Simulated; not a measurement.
**RbMoPClO5: which magnetic order is lowest**

Wanted: the moments of RbMoPClO5 and the energy of each order that was tried.

Calculated with an electronic-structure code; PBEsol with U = 2 eV on Mo d; plane-wave spin-polarised DFT, collinear, default PAW files, self-consistent single point.

Experimental background.

For RbMoOPO4Cl, tetragonal (solid-state reaction powder, 1.5 K), “J1-J2 Square-Lattice Heisenberg Antiferromagnets with 4d1 spins: AMoOPO4Cl (A = K, Rb)” (2017, arxiv:1702.02660) gives, by powder neutron diffraction: moment (ordered moment on Mo) 0.53 ± 0.01 μB [moment reduced by quantum fluctuations].

## (1) Set-up

Symmetry: P4/nmm, No. 129, tetragonal system. The conventional cell has a = 6.574 Å, b = 6.574 Å, c = 7.638 Å, α = 90.00°, β = 90.00°, γ = 90.00°. Nearest to Rb lie 4 O at 3.12 Å and 4 Cl at 3.33 Å. Nearest to Mo lie 5 O at 1.70 to 2.07 Å and 1 Cl at 2.61 Å. P has 4 O at 1.55 Å nearest. Nearest to Cl lie 1 Mo at 2.61 Å and 4 Rb at 3.33 Å. Nearest to O lie 1 P at 1.55 Å and 1 Mo at 2.07 Å and 1 Rb at 3.12 Å. O has 1 Mo at 1.70 Å nearest. Farther neighbours and most contacts between anions are not listed.

## (2) Order 1, typed as ferro ++

A self-consistent run from these starting moments shows which magnetic state they lead to.

All moments start parallel, the simplest order.

The input, input.yaml:

```yaml
crystal:
  lattice:
    - [6.573774, 0.0, 0.0]
    - [0.0, 6.573774, 0.0]
    - [0.0, 0.0, 7.637726]
  atoms:
    - { symbol: Rb, position: [0.0, 0.0, 0.5] }
    - { symbol: Rb, position: [0.5, 0.5, 0.5] }
    - { symbol: Mo, position: [0.5, 0.0, 0.090752], spin: 2.0 }
    - { symbol: Mo, position: [0.0, 0.5, 0.909248], spin: 2.0 }
    - { symbol: P, position: [0.5, 0.5, 0.0] }
    - { symbol: P, position: [0.0, 0.0, 0.0] }
    - { symbol: Cl, position: [0.0, 0.5, 0.567392] }
    - { symbol: Cl, position: [0.5, 0.0, 0.432608] }
    - { symbol: O, position: [0.186877, 0.0, 0.123806] }
    - { symbol: O, position: [0.5, 0.313123, 0.123806] }
    - { symbol: O, position: [0.5, 0.0, 0.867846] }
    - { symbol: O, position: [0.813123, 0.0, 0.123806] }
    - { symbol: O, position: [0.313123, 0.5, 0.876194] }
    - { symbol: O, position: [0.686877, 0.5, 0.876194] }
    - { symbol: O, position: [0.0, 0.186877, 0.876194] }
    - { symbol: O, position: [0.5, 0.686877, 0.123806] }
    - { symbol: O, position: [0.0, 0.5, 0.132154] }
    - { symbol: O, position: [0.0, 0.813123, 0.876194] }
magnetization:
  spin_polarized: true
kpoints:
  mp_grid: { grid: [6, 6, 4] }
hamiltonian:
  xc: pbesol
  hubbard:
    sites: [{ species: Mo, l: d, u_eff: 2.0 }]
    projectors: ortho-atomic
scf:
  occupations: { method: fermi_dirac, width: 0.1 }
checkpoint:
  write: ground.run
  compress: false
  write_wavefunctions: false
  write_every: 100000
```

Run with:

```sh
$ dft run input.yaml --threads 16 --pin off --max-ram 30720MiB --backend cpu --events-out ev --progress --plain --runs-dir out
```

Numbers of over 12 decimals in the logs are rounded to 6 here.

What it wrote:

```text
Engine: dft, aarch64-unknown-linux-gnu
Pseudopotentials: kind: paw
Pseudopotential: Rb, paw, valence charge 9, recommended cutoff 420 eV (normal), Rb.paw
Pseudopotential: Mo, paw, valence charge 14, recommended cutoff 420 eV (normal), Mo.paw
Pseudopotential: P, paw, valence charge 5, recommended cutoff 420 eV (normal), P.paw
Pseudopotential: Cl, paw, valence charge 7, recommended cutoff 420 eV (normal), Cl.paw
Pseudopotential: O, paw, valence charge 6, recommended cutoff 420 eV (normal), O.paw
Functional definition: PBEsol
  exchange = pbesol_x
  correlation = pbesol_c
Crystal: 18 atoms, lattice volume = 330.061 Å³
Basis set: ecut = 420 eV, 6429 PW (Γ)
Bands: 85, of which v1, the nominal top of the filled ones, is band 65 counted from 1 (64 counted from 0)
Symmetry: 16 space group operations
Space group: P4/nmm (ITA 129), of the structure as read, at distance tolerance 6.9e-5 Å
Magnetic group: BNS 129.411 (UNI 1071), of the structure as read, at distance tolerance 6.9e-5 Å
k-points: 30 of 144
Non-local potential: Rb, projectors of the file, l = 0: 3, l = 1: 2, l = 2: 2
Non-local potential: Mo, projectors of the file, l = 0: 3, l = 1: 2, l = 2: 2, l = 3: 1
Non-local potential: P, projectors of the file, l = 0: 2, l = 1: 2, l = 2: 2
Non-local potential: Cl, projectors of the file, l = 0: 2, l = 1: 2, l = 2: 2
Non-local potential: O, projectors of the file, l = 0: 2, l = 1: 2, l = 2: 1
PAW form: soft (Blöchl's): semilocal exchange-correlation on the pseudo side does not see the compensation charge
PAW frozen core: Rb, regenerated for the run's functional, and the local potential with it (the file was generated under x = pbe(κ = 0.804, μ = 0.219515), c = pbe(β = 0.066725))
PAW frozen core: Mo, regenerated for the run's functional, and the local potential with it (the file was generated under x = pbe(κ = 0.804, μ = 0.219515), c = pbe(β = 0.066725))
PAW frozen core: P, regenerated for the run's functional, and the local potential with it (the file was generated under x = pbe(κ = 0.804, μ = 0.219515), c = pbe(β = 0.066725))
PAW frozen core: Cl, regenerated for the run's functional, and the local potential with it (the file was generated under x = pbe(κ = 0.804, μ = 0.219515), c = pbe(β = 0.066725))
PAW frozen core: O, regenerated for the run's functional, and the local potential with it (the file was generated under x = pbe(κ = 0.804, μ = 0.219515), c = pbe(β = 0.066725))
PAW one-centre angular grid: Rb, 110 points (default); XC on 64 Gauss nodes
PAW one-centre angular grid: Mo, 590 points (default); XC on 64 Gauss nodes
PAW one-centre angular grid: P, 110 points (default); XC on 64 Gauss nodes
PAW one-centre angular grid: Cl, 110 points (default); XC on 64 Gauss nodes
PAW one-centre angular grid: O, 110 points (default); XC on 64 Gauss nodes
Initial density: superposition of atomic densities (chi_scale 0.1, normalization cell, long waves kept (reshape's long-wave potential 0.52 eV rms))
Starting moments: Σ|m| = 4 μB on 2 of 18 sites
Initial wavefunctions: pseudopotential atomic-orbital guess
Functional: x = pbesol(κ = 0.804, μ = 0.123457), c = pbesol(β = 0.046)
SCF iter   1: F=—  HF=-25455.350744 eV  |F-HF|=—  |Δ(HF+E_count)|=         —  Δρ=5.29e-2 (↑5.29e-2 ↓3.63e-2)  dr2=4.22e1  dr2_m=1.97e0  M=1.213 μB ∫|m|=2.276 μB  β_m=0.30  ethr=3.10e-3  ⟨swp⟩=11.2  Hψ=28309  notcnv=0
preconditioner: auto → Kerker (q_TF=auto, 2.336 Å⁻¹)  [metal: Δε(μ)=0.016 eV  Ē_g=12.426 eV  σ=0.100 eV  W_gap=0.04  n_scr=80 (ndim 8)  ℏωp=21.0 eV  f_vac=0.096  D(μ)=6.50/eV (n_scr^D=28)]
spin=Collinear: Kerker preconditioning applied to the charge; magnetization (m = ρ↑ − ρ↓) channel mixes plain (no charge-response kernel on spin).
SCF iter   2: F=—  HF=-25451.641397 eV  |F-HF|=—  |Δ(HF+E_count)|=    3.71e0  Δρ=3.11e-2 (↑3.11e-2 ↓2.43e-2)  dr2=1.55e1  dr2_m=7.61e-1  M=1.971 μB ∫|m|=2.976 μB  β_m=0.30  ethr=3.10e-3  ⟨swp⟩=3.4  Hψ=10082  notcnv=0  defer=98
SCF iter   3: F=—  HF=-25449.545143 eV  |F-HF|=—  |Δ(HF+E_count)|=    2.10e0  Δρ=1.80e-2 (↑1.80e-2 ↓1.64e-2)  dr2=7.98e0  dr2_m=3.83e-1  M=2.000 μB ∫|m|=2.954 μB  β_m=0.30  ethr=3.10e-3  ⟨swp⟩=4.2  Hψ=12132  notcnv=0  defer=175
SCF iter   4: F=—  HF=-25448.201248 eV  |F-HF|=—  |Δ(HF+E_count)|=    1.34e0  Δρ=1.24e-2 (↑9.97e-3 ↓1.24e-2)  dr2=4.33e0  dr2_m=1.98e-1  M=2.000 μB ∫|m|=2.889 μB  β_m=0.30  ethr=3.10e-3  ⟨swp⟩=4.8  Hψ=11399  notcnv=0  defer=279
SCF iter   5: F=—  HF=-25447.133831 eV  |F-HF|=—  |Δ(HF+E_count)|=    1.07e0  Δρ=9.53e-3 (↑9.53e-3 ↓9.14e-3)  dr2=2.03e0  dr2_m=1.16e-1  M=2.000 μB ∫|m|=2.841 μB  β_m=0.30  ethr=3.10e-3  ⟨swp⟩=4.5  Hψ=8536  notcnv=0  defer=363
SCF iter   6: F=—  HF=-25446.475233 eV  |F-HF|=—  |Δ(HF+E_count)|=   6.59e-1  Δρ=6.61e-3 (↑6.55e-3 ↓6.61e-3)  dr2=7.35e-1  dr2_m=6.53e-2  M=2.000 μB ∫|m|=2.785 μB  β_m=0.30  ethr=1.56e-3  ⟨swp⟩=4.3  Hψ=7940  notcnv=0  defer=534
SCF iter   7: F=—  HF=-25446.254602 eV  |F-HF|=—  |Δ(HF+E_count)|=   2.21e-1  Δρ=5.66e-3 (↑5.66e-3 ↓4.31e-3)  dr2=2.08e-1  dr2_m=3.93e-2  M=2.000 μB ∫|m|=2.731 μB  β_m=0.30  ethr=5.66e-4  ⟨swp⟩=4.2  Hψ=8313  notcnv=0  defer=571
SCF iter   8: F=—  HF=-25446.390036 eV  |F-HF|=—  |Δ(HF+E_count)|=   1.35e-1  Δρ=3.25e-3 (↑2.85e-3 ↓3.25e-3)  dr2=5.52e-2  dr2_m=2.18e-2  M=2.000 μB ∫|m|=2.697 μB  β_m=0.30  ethr=1.60e-4  ⟨swp⟩=2.8  Hψ=8692  notcnv=0  defer=585
SCF iter   9: F=—  HF=-25446.415552 eV  |F-HF|=—  |Δ(HF+E_count)|=   2.55e-2  Δρ=2.58e-3 (↑2.19e-3 ↓2.58e-3)  dr2=2.37e-2  dr2_m=1.30e-2  M=2.000 μB ∫|m|=2.666 μB  β_m=0.30  ethr=4.25e-5  ⟨swp⟩=3.1  Hψ=7850  notcnv=0  defer=585
Mixer restart at iter 9: flushing history
spin-set hold released at iteration 9 (site moments contracting): the magnetisation degrees of freedom join the quasi-Newton model from the next iteration; the mixer history was flushed
[...]
SCF 1 converged in 20 iterations: F = -25446.444649 eV  dr2 = 8.47e-9
  greatest PAW one-centre occupation: 0.999 electrons in one spin orbital (limit 2), on the Mo atom at site 3 (counted from 0), in its partial waves of l = 0
Symmetry: 8 space group operations
k-points: 48 of 144
Initial density: read from a saved state, or passed on in memory by an earlier SCF of this step, an earlier step, the calling program or the single point that the run made first
Starting moments: Σ|m| = 4 μB on 2 of 18 sites; this step starts from the density that it was given
[...]
preconditioner: auto → Resta (q_TF=auto, 2.336 Å⁻¹)  ε∞=3.7  [insulator: Δε(μ)=0.527 eV  Ē_g=13.085 eV  σ=0.100 eV  W_gap=0.83  n_scr=80 (ndim 8)  ℏωp=21.4 eV  f_vac=0.165  D(μ)=0.41/eV (n_scr^D=0)  ε∞_Penn≈3.7]
spin=Collinear: Resta preconditioning applied to the charge; magnetization (m = ρ↑ − ρ↓) channel mixes plain (no charge-response kernel on spin).
[...]
SCF 2 converged in 7 iterations: F = -25446.444649 eV  dr2 = 9.97e-11
k-points: 39 of 144
[...]
preconditioner: auto → Resta (q_TF=auto, 2.336 Å⁻¹)  ε∞=3.7  [insulator: Δε(μ)=0.427 eV  Ē_g=13.085 eV  σ=0.100 eV  W_gap=0.78  n_scr=80 (ndim 8)  ℏωp=21.4 eV  f_vac=0.165  D(μ)=0.43/eV (n_scr^D=0)  ε∞_Penn≈3.7]
spin=Collinear: Resta preconditioning applied to the charge; magnetization (m = ρ↑ − ρ↓) channel mixes plain (no charge-response kernel on spin).
[...]
SCF iter   7: F=-25446.444649 eV  HF=-25446.444649 eV  |F-HF|=1.77e-9  |Δ(HF+E_count)|=   3.18e-9  Δρ=5.33e-7 (↑5.33e-7 ↓5.05e-7)  dr2=2.15e-9  dr2_m=2.58e-10  M=2.000 μB ∫|m|=2.478 μB  ethr=7.28e-11  ⟨swp⟩=1.1  Hψ=16050  notcnv=0
SCF iter   8: F=-25446.444649 eV  HF=-25446.444649 eV  |F-HF|=1.82e-9  |Δ(HF+E_count)|=  5.82e-11  Δρ=5.34e-7 (↑5.34e-7 ↓5.14e-7)  dr2=2.20e-9  dr2_m=2.61e-10  M=2.000 μB ∫|m|=2.478 μB  ethr=1.66e-12  ⟨swp⟩=1.7  Hψ=21282  notcnv=0
SCF 3 converged in 8 iterations: F = -25446.444649 eV  dr2 = 2.20e-9
SCF iter   1: F=—  HF=-25444.031805 eV  |F-HF|=—  |Δ(HF+E_count)|=         —  Δρ=2.50e-2 (↑2.50e-2 ↓2.04e-6)  dr2=1.07e0  dr2_m=4.72e-1  M=2.000 μB ∫|m|=2.188 μB  ethr=7.69e-7  ⟨swp⟩=1.4  Hψ=41116  notcnv=0
preconditioner: auto → none  [metal: Δε(μ)=0.008 eV  Ē_g=13.011 eV  σ=0.100 eV  W_gap=0.02  n_scr=80 (ndim 8)  ℏωp=21.4 eV  f_vac=0.165  D(μ)=9.50/eV (n_scr^D=64)]
SCF iter   2: F=—  HF=-25446.465061 eV  |F-HF|=—  |Δ(HF+E_count)|=         —  Δρ=3.10e-3 (↑2.48e-3 ↓3.10e-3)  dr2=1.39e-1  dr2_m=4.27e-4  M=2.000 μB ∫|m|=2.565 μB  ethr=7.69e-7  ⟨swp⟩=1.5  Hψ=20101  notcnv=0
preconditioner: auto → Resta (q_TF=auto, 2.336 Å⁻¹)  ε∞=3.7  [insulator: Δε(μ)=1.159 eV  Ē_g=13.094 eV  σ=0.100 eV  W_gap=0.99  n_scr=80 (ndim 8)  ℏωp=21.4 eV  f_vac=0.165  D(μ)=0.02/eV (n_scr^D=0)  ε∞_Penn≈3.7]
spin=Collinear: Resta preconditioning applied to the charge; magnetization (m = ρ↑ − ρ↓) channel mixes plain (no charge-response kernel on spin).
SCF iter   3: F=—  HF=-25446.446490 eV  |F-HF|=—  |Δ(HF+E_count)|=   1.86e-2  Δρ=8.11e-4 (↑7.41e-4 ↓8.11e-4)  dr2=7.64e-3  dr2_m=2.75e-4  M=2.000 μB ∫|m|=2.514 μB  ethr=7.69e-7  ⟨swp⟩=1.4  Hψ=15789  notcnv=0
SCF iter   4: F=—  HF=-25446.444716 eV  |F-HF|=—  |Δ(HF+E_count)|=   1.77e-3  Δρ=2.57e-4 (↑2.57e-4 ↓1.01e-4)  dr2=4.97e-4  dr2_m=2.99e-5  M=2.000 μB ∫|m|=2.489 μB  ethr=7.69e-7  ⟨swp⟩=1.2  Hψ=12472  notcnv=0
SCF iter   5: F=—  HF=-25446.444652 eV  |F-HF|=—  |Δ(HF+E_count)|=   6.44e-5  Δρ=3.83e-5 (↑3.83e-5 ↓3.79e-5)  dr2=1.55e-5  dr2_m=1.73e-6  M=2.000 μB ∫|m|=2.481 μB  ethr=3.82e-7  ⟨swp⟩=1.1  Hψ=10846  notcnv=0
SCF iter   6: F=—  HF=-25446.444649 eV  |F-HF|=—  |Δ(HF+E_count)|=   2.78e-6  Δρ=2.52e-6 (↑2.52e-6 ↓2.27e-6)  dr2=4.20e-8  dr2_m=3.79e-9  M=2.000 μB ∫|m|=2.478 μB  ethr=7.69e-11  ⟨swp⟩=3.0  Hψ=16058  notcnv=0
SCF iter   7: F=-25446.444649 eV  HF=-25446.444649 eV  |F-HF|=9.02e-10  |Δ(HF+E_count)|=   7.36e-9  Δρ=3.87e-7 (↑3.24e-7 ↓3.87e-7)  dr2=1.14e-9  dr2_m=2.50e-11  M=2.000 μB ∫|m|=2.478 μB  ethr=3.23e-11  ⟨swp⟩=1.0  Hψ=12315  notcnv=0
SCF iter   8: F=-25446.444649 eV  HF=-25446.444649 eV  |F-HF|=8.29e-10  |Δ(HF+E_count)|=  2.91e-11  Δρ=3.68e-7 (↑3.11e-7 ↓3.68e-7)  dr2=1.05e-9  dr2_m=2.40e-11  M=2.000 μB ∫|m|=2.478 μB  ethr=1.00e-12  ⟨swp⟩=1.5  Hψ=16462  notcnv=0
SCF 4 converged in 8 iterations: F = -25446.444649 eV  dr2 = 1.05e-9
an SCF from another whole filling of 2 corrected shells (2 electrons), with 8 of the crystal's symmetry operations given up (48 k-points in place of 30), reached no lower state that the run goes on to. This is no proof of a minimum. Whole fillings of corrected shells: 3 of 3 tried, 0 with no close
SCF converged after 20 iterations
Magnetization: 1.9999 μB (66.0000 up, 64.0000 down)
Absolute magnetization: 2.4840 μB (∫|ρ↑−ρ↓|, with the PAW one-centre terms)
Spin contamination: 0.0171 ħ² per cell (⟨S²⟩ above its minimum at these occupations)
Per-site moments (μB) at R_I (Å): [(-2.88018835315307e-5, 1.289011), (-2.8801883531154357e-5, 1.289011), (0.421489, 0.702279), (0.421489, 0.702279), (0.00277767, 0.639486), (0.00277767, 0.639486), (-0.00488301, 1.077039), (-0.00488301, 1.077039), (0.021928, 0.639486), (0.021928, 0.639486), (-0.080902, 0.702279), (0.021928, 0.639486), (0.021928, 0.639486), (0.021928, 0.639486), (0.021928, 0.639486), (0.021928, 0.639486), (-0.080902, 0.702279), (0.021928, 0.639486)]
Free energy (F): -25446.444649 eV
Harris-Foulkes:  -25446.444649 eV  (|F-HF|=1.22e-8)
Internal energy: -25446.442617 eV  (E = F + TS)
E sigma→0 (E₀):  -25446.443633 eV
Entropy (-TS):   -0.002032 eV (-0.113 meV/atom)
Fermi energy:    4.956677 eV
--- Per-component energies (eV) ---
  E_band       = -1093.810147
  E_kinetic    = 3483.673206
  E_local      = -12107.562617  (includes V_loc(G=0)·N_el)
  E_nonlocal   = 1236.174301
  E_hartree    = 4523.601887
  E_xc         = -1681.073918
  E_vxc        = -2021.545262  (∫ρ·V_xc dr)
  E_hubbard    = 4.037904  (on-site DFT+U / exact-exchange correction)
  E_vhub       = -0.057742  (the Hubbard potential's part of the band-sum identity)
  E_paw        = -15340.315408  (= ΣΔE_a)
  E_vpaw       = -731.719216  (= ΣTr[D̂ρ^β])
  E_aug_tail   = 0.024987  (compensation charges beyond the density's cutoff)
  E_ewald      = -5566.270834
  E_core_change = 1.267876  (= ΣΔE_core)
  E_smearing   = -0.002032  (= −TS)
  E_closure    = -0.000000  (closes the sum)
  Σ components = -25446.444649   (vs F -25446.444649, Δ=0.00e0)
Occupation matrices written to <dir>
```

Elapsed: 5.4 min, on 16 threads of Arm Neoverse V1, shared host; peak memory 7.4 GiB.

Site moment by atom:

| atom | site moment (μB) |
| --- | --- |
| Rb1 | 0.000 |
| Rb2 | 0.000 |
| Mo3 | 0.421 |
| Mo4 | 0.421 |
| P5 | 0.003 |
| P6 | 0.003 |
| Cl7 | -0.005 |
| Cl8 | -0.005 |
| O9 | 0.022 |
| O10 | 0.022 |
| O11 | -0.081 |
| O12 | 0.022 |
| O13 | 0.022 |
| O14 | 0.022 |
| O15 | 0.022 |
| O16 | 0.022 |
| O17 | -0.081 |
| O18 | 0.022 |

The run ends ferromagnetic, with moments up to 0.421 μB.

[end of part 1 of 2]

[Logs and program files are shortened in this print: banners, set-up blocks, solver, clock and traceback lines can be left out without a mark of their own.]

[Logs are printed without paths, hosts, clocks, repeated set-up lines and the standing remarks that a program may print on its own settings, such as how far it seeks lower states.]

[Hosts, paths, dates, database ids (printed as entryN), source tags and the programs' standing remarks are cut or masked in the printed files.]

[Where a cell is said to come from a database of computed structures, the database is the Materials Project.]
